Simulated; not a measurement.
**From r2SCAN to G0W0: Sb2Ru (Pnnm)**

Wanted: the fundamental gap of Sb2Ru (Pnnm) with a many-body correction, and what it costs.

Method: r2SCAN, then G0W0 on it, plane waves, PAW.

**Experimental background.**

- Gap 0.29 eV: transport gap from activated resistivity above 250 K, current along c; electrical resistivity, Arrhenius fit; bulk crystal (single crystal grown by self-flux) (“Huge Thermoelectric Power Factor: FeSb2 versus FeAs2 and RuSb2”, 2009, arxiv:0910.0784).

Report form: the programs' logs are mostly left out.

### Step 1. The structure

The structure is orthorhombic, space group Pnnm (No. 58). Conventional cell: a = 5.951 Å, b = 6.674 Å, c = 3.179 Å, α = 90.00°, β = 90.00°, γ = 90.00°. Nearest to Sb lie 3 Ru at 2.63 to 2.65 Å and 1 Sb at 2.86 Å. Nearest to Ru lie 6 Sb at 2.63 to 2.65 Å. Farther neighbours are not listed.

The cell and positions come from the Crystallography Open Database and are kept as given unless a step says otherwise. Spin-orbit coupling is left out unless a step names it.

### Step 2. Bands along the symmetry lines

Levels along a band path, at the cheap level, show where the edges lie and whether the meshes to come will hold them.

This step: DFT, r2SCAN, plane waves, PAW; PAW set soft_1.

The input, input.yaml:

```yaml
crystal:
  lattice:
    - [5.9514, 0.0, 0.0]
    - [0.0, 6.6743, 0.0]
    - [0.0, 0.0, 3.179]
  atoms:
    - { symbol: Sb, position: [0.1812, 0.359, 0.0] }
    - { symbol: Sb, position: [0.8188, 0.641, 0.0] }
    - { symbol: Sb, position: [0.6812, 0.141, 0.5] }
    - { symbol: Sb, position: [0.3188, 0.859, 0.5] }
    - { symbol: Ru, position: [0.0, 0.0, 0.0] }
    - { symbol: Ru, position: [0.5, 0.5, 0.5] }
kpoints:
  mp_grid: { grid: [4, 4, 8] }
  band_path:
    path:
      - [[0.0, 0.0, 0.0], [0.5, 0.0, 0.0], [0.5, 0.5, 0.0], [0.0, 0.5, 0.0], [0.0, 0.0, 0.0], [0.0, 0.0, 0.5], [0.5, 0.0, 0.5], [0.5, 0.5, 0.5], [0.0, 0.5, 0.5], [0.0, 0.0, 0.5]]
      - [[0.5, 0.0, 0.0], [0.5, 0.0, 0.5]]
      - [[0.0, 0.5, 0.0], [0.0, 0.5, 0.5]]
      - [[0.5, 0.5, 0.0], [0.5, 0.5, 0.5]]
    npoints: 10
hamiltonian:
  xc: r2scan
  pseudopotentials: { kind: paw, paw: { folder: soft_1 } }
scf:
  occupations: { method: fermi_dirac, width: 0.02 }
  n_extra_bands: 6
output:
  eigenvalues: true
  write_density: true
  write_potential: true
  elf: true
  volumetric_format: npy
```

The run is started by

```console
$ dft run input.yaml --threads 4 --pin off --max-ram 138240MiB --backend cuda --events-out ev --progress --plain --runs-dir out --devices 1 --max-vram 26GiB
```

Run time: 7.4 s. Hardware: 1 × NVIDIA H100 80GB HBM3 (shared by 3 runs) with 4 threads of AMD EPYC 7R13 (Zen 3), shared host; peak memory 1.3 GiB; 9.1 s of CPU time.

Numbers from this step:

- filled bands: 46
- gap: 0.1717 eV
- valence top at: R
- conduction bottom at: k = (0.000, 0.000, 0.300)
- least direct gap: 0.6532 eV

The gap is indirect, with the least direct gap 0.48 eV higher.

The electronic bands at the labelled points (eV, zero at the top of the highest nominally filled band):

| point | band 43 | band 44 | band 45 | band 46 | band 47 | band 48 | band 49 | band 50 |
| --- | --- | --- | --- | --- | --- | --- | --- | --- |
| Γ | -1.26 | -0.79 | -0.75 | -0.72 | 1.96 | 2.59 | 3.78 | 4.24 |
| halfway | -0.86 | -0.83 | -0.79 | -0.74 | 2.24 | 3.13 | 3.31 | 3.95 |
| X | -0.87 | -0.87 | -0.85 | -0.85 | 3.11 | 3.11 | 4.20 | 4.20 |
| halfway | -1.15 | -1.15 | -0.80 | -0.80 | 2.36 | 2.36 | 4.58 | 4.58 |
| S | -0.90 | -0.90 | -0.76 | -0.76 | 1.59 | 1.59 | 4.57 | 4.57 |
| halfway | -1.10 | -1.10 | -0.82 | -0.82 | 2.06 | 2.06 | 4.17 | 4.17 |
| Y | -0.88 | -0.88 | -0.60 | -0.60 | 2.63 | 2.63 | 3.07 | 3.07 |
| halfway | -0.83 | -0.83 | -0.82 | -0.73 | 2.10 | 2.69 | 2.95 | 3.99 |
| Γ | -1.26 | -0.79 | -0.75 | -0.72 | 1.96 | 2.59 | 3.78 | 4.24 |
| halfway | -1.52 | -1.11 | -1.10 | -0.88 | 0.18 | 1.26 | 1.95 | 2.61 |
| Z | -1.49 | -1.49 | -0.77 | -0.77 | 0.74 | 0.74 | 2.20 | 2.20 |
| halfway | -1.73 | -1.73 | -0.71 | -0.71 | 0.92 | 0.92 | 2.11 | 2.11 |
| U | -1.63 | -1.63 | -1.03 | -1.03 | 1.17 | 1.17 | 2.11 | 2.11 |
| halfway | -1.67 | -1.67 | -0.43 | -0.43 | 1.06 | 1.06 | 2.29 | 2.29 |
| R | -1.68 | -1.68 | 0.00 | 0.00 | 0.81 | 0.81 | 2.63 | 2.63 |
| halfway | -1.62 | -1.62 | -0.42 | -0.42 | 0.78 | 0.78 | 2.13 | 2.13 |
| T | -1.82 | -1.82 | -0.21 | -0.21 | 0.70 | 0.70 | 1.14 | 1.14 |
| halfway | -1.42 | -1.42 | -1.01 | -1.01 | 0.73 | 0.73 | 1.77 | 1.77 |
| Z | -1.49 | -1.49 | -0.77 | -0.77 | 0.74 | 0.74 | 2.20 | 2.20 |
| jump to X | -0.87 | -0.87 | -0.85 | -0.85 | 3.11 | 3.11 | 4.20 | 4.20 |
| halfway | -1.61 | -1.61 | -0.70 | -0.70 | 1.79 | 1.79 | 2.37 | 2.37 |
| U | -1.63 | -1.63 | -1.03 | -1.03 | 1.17 | 1.17 | 2.11 | 2.11 |
| jump to Y | -0.88 | -0.88 | -0.60 | -0.60 | 2.63 | 2.63 | 3.07 | 3.07 |
| halfway | -1.63 | -1.63 | -0.32 | -0.32 | 0.89 | 0.89 | 2.85 | 2.85 |
| T | -1.82 | -1.82 | -0.21 | -0.21 | 0.70 | 0.70 | 1.14 | 1.14 |
| jump to S | -0.90 | -0.90 | -0.76 | -0.76 | 1.59 | 1.59 | 4.57 | 4.57 |

Electrostatic potential energy in the ab plane at fractional z = 0.000, with atoms of Sb and Ru within 0.2 Å of it. With pseudopotentials it is smooth inside the atoms' cores, unlike the true potential.

Ten even steps from '0' (-46 eV) to '9' (18 eV), each cell a mean:
```
00489999999999720
13799999999999852
78999999999999987
99999999999987788
99999999999864457
89999999999733335
89999999999633334
89999999999733335
99888999999854347
87556899999987788
74333589999999999
63333479999999999
74333479999999999
85333689999999999
98666899999999999
88889999999999998
35899999999999974
01599999999999830
00389999999999710
```
Columns run along a (6.0 Å; values clipped at the 3rd and 97th percentile), rows up along b (6.7 Å). Atoms in or near the plane, at fractional coordinates: Sb at (0.18, 0.36), Sb at (0.82, 0.64), Ru at (0.00, 0.00).

ELF in the ab plane at fractional z = 0.000, with atoms of Sb and Ru within 0.2 Å of it. It is the smooth field of the valence electrons, not physical close to the nuclei.

Ten even steps from '_' (0.04) to '@' (0.70), each cell a mean:
```
####==--++++==..______::----==####
##**----****==::______..--==--==++
====--++**++==::______::++##**==--
==----======::..____..==**######**
**==::::::....____..--++++----++##
**==..__________..--++++--____..==
**==..______....::==**==..______==
####==::::::::::--++**++::____..==
@@%%**++++++++====++****==::::==##
@@**======****++====++**++++++**@@
##==..__::==****==------==--==**%%
++::______--****--::......__..--**
++::______--++++::....________::++
**++::..--==++--..____........::++
**##**++++++==..____..::--------==
--==**####++..____..::==++++==----
++----==++--______..--++****--==**
##**++----::..____..--++**==--++%%
**%%**----==::______::==++--==####
```
Columns run along a (6.0 Å), rows up along b (6.7 Å). Atoms in or near the plane, at fractional coordinates: Sb at (0.18, 0.36), Sb at (0.82, 0.64), Ru at (0.00, 0.00).

### Step 3. The quasiparticle correction

G0W0 replaces the xc potential by the self-energy, built once from these orbitals. Only a window of levels is corrected, while the sums run over the empty bands that the input names. This step takes hard PAW files.

This step: G0W0 on r2SCAN, plane waves, PAW.

The input, input.yaml:

```yaml
crystal:
  lattice:
    - [5.9514, 0.0, 0.0]
    - [0.0, 6.6743, 0.0]
    - [0.0, 0.0, 3.179]
  atoms:
    - { symbol: Sb, position: [0.1812, 0.359, 0.0] }
    - { symbol: Sb, position: [0.8188, 0.641, 0.0] }
    - { symbol: Sb, position: [0.6812, 0.141, 0.5] }
    - { symbol: Sb, position: [0.3188, 0.859, 0.5] }
    - { symbol: Ru, position: [0.0, 0.0, 0.0] }
    - { symbol: Ru, position: [0.5, 0.5, 0.5] }
kpoints:
  mp_grid: { grid: [4, 4, 6] }
hamiltonian:
  xc: r2scan
  pseudopotentials: { kind: paw, source: dft }
scf:
  occupations: { method: fixed }
gw:
  n_empty_bands: 1272
  ecut_chi: 270.0
  qp_bands: [v2, c2]
  qp_kpoints: band_edges
  screening: { model: contour_deformation }
```

Wall time 14 min (1 × NVIDIA H100 80GB HBM3 (shared by 3 runs) with 4 threads); peak memory 19 GiB; 28 min of CPU time.

Numbers from this step:

| Item | Value |
| --- | --- |
| bands summed | 1330 |
| RPA ε∞ on this mesh (eigenvalues) | 16.78, 20.52, 26.16 |
| plane waves in the screening matrix | 1259 |
| q-points in the mesh | 96 |
| G0W0 gap on the mesh | 0.7084 eV |
| k of the valence top | -0.5, -0.5, -0.5 |
| k of the conduction bottom | 0, 0, 0.3333 |
| starting gap on the mesh | 0.2334 eV |
| Z at the valence top | 0.7779 |
| Z at the conduction bottom | 0.7178 |
| least direct G0W0 gap on the computed points | 1.125 eV |

The gap on the mesh goes from 0.23 eV to 0.71 eV, a correction of +0.47 eV. Between the two edge states, bare exchange in place of the xc potential would open the gap by 4.54 eV, and correlation takes back 4.07 eV. The start differs from the 0.17 eV found before because this mesh misses an edge (the files differ too).

Limits: finite bands, cutoff and mesh; model gap, bands may invert with spin-orbit coupling; no spin polarisation; d states lean on the start; no spin-orbit coupling; coarse k mesh. v1 is the top filled band, c1 the lowest empty one. The levels before and after the correction (eV, zero at the valence-band top of each column):

|  | conduction bottom | valence top |
| --- | --- | --- |
| Kohn-Sham | 0.23 | 0.00 |
| G0W0 | 0.71 | 0.00 |

|  | level | occupation | energy (eV) |
| --- | --- | --- | --- |
| Kohn-Sham | (0 0 0.333) v2 | 2 | -1.141 |
| Kohn-Sham | (0 0 0.333) v1 | 2 | -0.808 |
| Kohn-Sham | (0 0 0.333) c1 | 0 | 0.233 |
| Kohn-Sham | (0 0 0.333) c2 | 0 | 0.800 |
| Kohn-Sham | (-0.5 -0.5 -0.5) v2-v1 | 2 | 0.000 |
| Kohn-Sham | (-0.5 -0.5 -0.5) c1-c2 | 0 | 0.815 |
| G0W0 | (0 0 0.333) v2 | 2 | -0.978 |
| G0W0 | (0 0 0.333) v1 | 2 | -0.452 |
| G0W0 | (0 0 0.333) c1 | 0 | 0.708 |
| G0W0 | (0 0 0.333) c2 | 0 | 1.115 |
| G0W0 | (-0.5 -0.5 -0.5) v2-v1 | 2 | 0.000 |
| G0W0 | (-0.5 -0.5 -0.5) c1-c2 | 0 | 1.315 |

Mean over the mesh in bins of 0.25 1/Å. Table of static inverse dielectric function, diagonal by length of q+G:

| length of q+G (Å⁻¹) | static inverse dielectric function, diagonal |
| --- | --- |
| 0.31 | 0.0747 |
| 0.51 | 0.113 |
| 0.76 | 0.174 |
| 1.01 | 0.246 |
| 1.51 | 0.395 |
| 1.75 | 0.466 |
| 2.00 | 0.532 |
| 2.25 | 0.593 |
| 2.50 | 0.645 |
| 2.75 | 0.693 |
| 3.00 | 0.736 |
| 3.50 | 0.808 |
| 3.75 | 0.839 |
| 4.00 | 0.865 |
| 4.25 | 0.886 |
| 4.50 | 0.903 |
| 4.75 | 0.917 |
| 5.00 | 0.929 |
| 5.25 | 0.938 |
| 5.75 | 0.953 |
| 6.00 | 0.959 |
| 6.25 | 0.964 |
| 6.50 | 0.968 |
| 6.75 | 0.972 |
| 7.00 | 0.975 |
| 7.25 | 0.978 |
| 7.75 | 0.984 |
| 8.00 | 0.986 |
| 8.25 | 0.988 |
| 8.40 | 0.989 |

How the two edges are built up, in eV (the quasiparticle level is the starting level plus Σx plus Σc less Vxc):

| run | edge | start | Σx | Σc | Vxc | Z | QP |
| --- | --- | --- | --- | --- | --- | --- | --- |
| G0W0 | valence top | 16.16 | -16.85 | 0.70 | -15.83 | 0.78 | 15.84 |
| G0W0 | conduction bottom | 16.40 | -18.69 | -3.37 | -22.21 | 0.72 | 16.55 |

The mesh misses an edge: the r2SCAN gap is 0.23 eV on it and 0.17 eV over path and its own mesh together. Taking the shift of +0.47 eV as rigid gives 0.65 eV for the zone.

### Step 4. What spin-orbit coupling does to the gap

Spin-orbit coupling can split or shift the edges; a non-collinear run measures by how much.

This step: DFT, r2SCAN with spin-orbit coupling, plane waves, PAW; PAW set soft_1.

The input, input.yaml:

```yaml
crystal:
  lattice:
    - [5.9514, 0.0, 0.0]
    - [0.0, 6.6743, 0.0]
    - [0.0, 0.0, 3.179]
  atoms:
    - { symbol: Sb, position: [0.1812, 0.359, 0.0] }
    - { symbol: Sb, position: [0.8188, 0.641, 0.0] }
    - { symbol: Sb, position: [0.6812, 0.141, 0.5] }
    - { symbol: Sb, position: [0.3188, 0.859, 0.5] }
    - { symbol: Ru, position: [0.0, 0.0, 0.0] }
    - { symbol: Ru, position: [0.5, 0.5, 0.5] }
kpoints:
  mp_grid: { grid: [4, 4, 8] }
  band_path:
    path:
      - [0.0, 0.0, 0.0]
      - [0.5, 0.0, 0.0]
      - [0.5, 0.5, 0.0]
      - [0.0, 0.5, 0.0]
      - [0.0, 0.0, 0.5]
      - [0.5, 0.0, 0.5]
      - [0.5, 0.5, 0.5]
      - [0.0, 0.5, 0.5]
      - [0.0, 0.0, 0.3]
      - [0.0, 0.25, 0.25]
    npoints: 1
hamiltonian:
  xc: r2scan
  pseudopotentials: { kind: paw_fr, paw: { folder: soft_1 } }
scf:
  occupations: { method: fermi_dirac, width: 0.02 }
  n_extra_bands: 12
magnetization:
  noncollinear: true
  spin_orbit: true
output:
  eigenvalues: true
```

The job ended after 16 s (1 × NVIDIA H100 80GB HBM3 (shared by 3 runs) with 4 threads; peak memory 1.3 GiB; 23 s of CPU time).

This step gave:

- gap: 0.1974 eV
- valence top at: R
- conduction bottom at: k = (0.000, 0.000, 0.300)
- least direct gap: 0.6652 eV

The gap stands +0.03 eV against r2SCAN.

With spin-orbit coupling the r2SCAN gap goes from 0.172 eV to 0.197 eV, a change of +0.026 eV, read at the same corners and edge points and on the mesh. Added to the G0W0 gap, 0.647 eV (0.708 eV on the mesh, less 0.062 eV for edges off it), it gives 0.672 eV.

### Step 5. Summary of results

```yaml
r2scan_gap: 0.17 eV, indirect
g0w0_gap_on_the_mesh: 0.71 eV, from k = (-0.500, -0.500, -0.500) to k = (0.000, 0.000, 0.333)
g0w0_gap_over_the_zone_rigid_shift: 0.65 eV
with_the_spin_orbit_change: 0.67 eV
gw_settings: 4×4×6 mesh, 1272 empty bands, screening to 270 eV, hard PAW files
known_limits: not at the basis limit; no spin polarisation; d states lean on the start; coarse k mesh
```

In words: G0W0 changes the gap by +0.47 eV, from 0.23 eV to 0.71 eV on the mesh: the valence edge shifts by −0.32 eV and the conduction edge by +0.16 eV on the run's own scale. Z is 0.78 and 0.72 at the edges, as usual for well-defined quasiparticles. The GW step took 14 min, about 111 times the 7.4 s of the r2SCAN step. The run is at finite bands, cutoff and mesh; with a second rung (808 bands and 190 eV gave 0.76 eV, 1330 bands and 270 eV 0.71 eV), a line in one over the bands estimates the limit at 0.63 eV on this mesh. Against experiment, by G0W0@r2SCAN with the spin-orbit change: the gap of 0.67 eV lies +0.38 eV from the measured 0.29 eV (transport, 2009). The step to the limit would move the fundamental gap by −0.08 eV. The calculation has static nuclei and no excitons; a measured gap holds zero-point and thermal motion, which mostly lowers it. The 4×4×6 mesh is coarse for this cell (its supercell is 19 Å along the shortest edge). The RPA ε∞ on it, from the r2SCAN start, is 16.78, 20.52 and 26.16; such meshes misread the long-range screening, most where the gap is narrow. The runs have no spin polarisation. For a closed low-spin shell that is the natural state; where a d or f shell is open it is a constraint, and the gap is then not the crystal's own. With d states at the gap, one-shot GW leans hard on its start.

[Paths, hosts, dates, memory and timing lines, banners, echoed tables and standing remarks are left out of the program output.]

[Logs are printed without paths, hosts, clocks, repeated set-up lines and the standing remarks that a program may print on its own settings, such as how far it seeks lower states.]

[Runs of the session that timed out or met a known fault of the program may be left out.]

[Cells called generated may have been cut or substituted from an entry of the Crystallography Open Database or the Materials Project.]

[Hosts, paths, dates, database ids (printed as entryN), source tags and the programs' standing remarks are cut or masked in the printed files.]
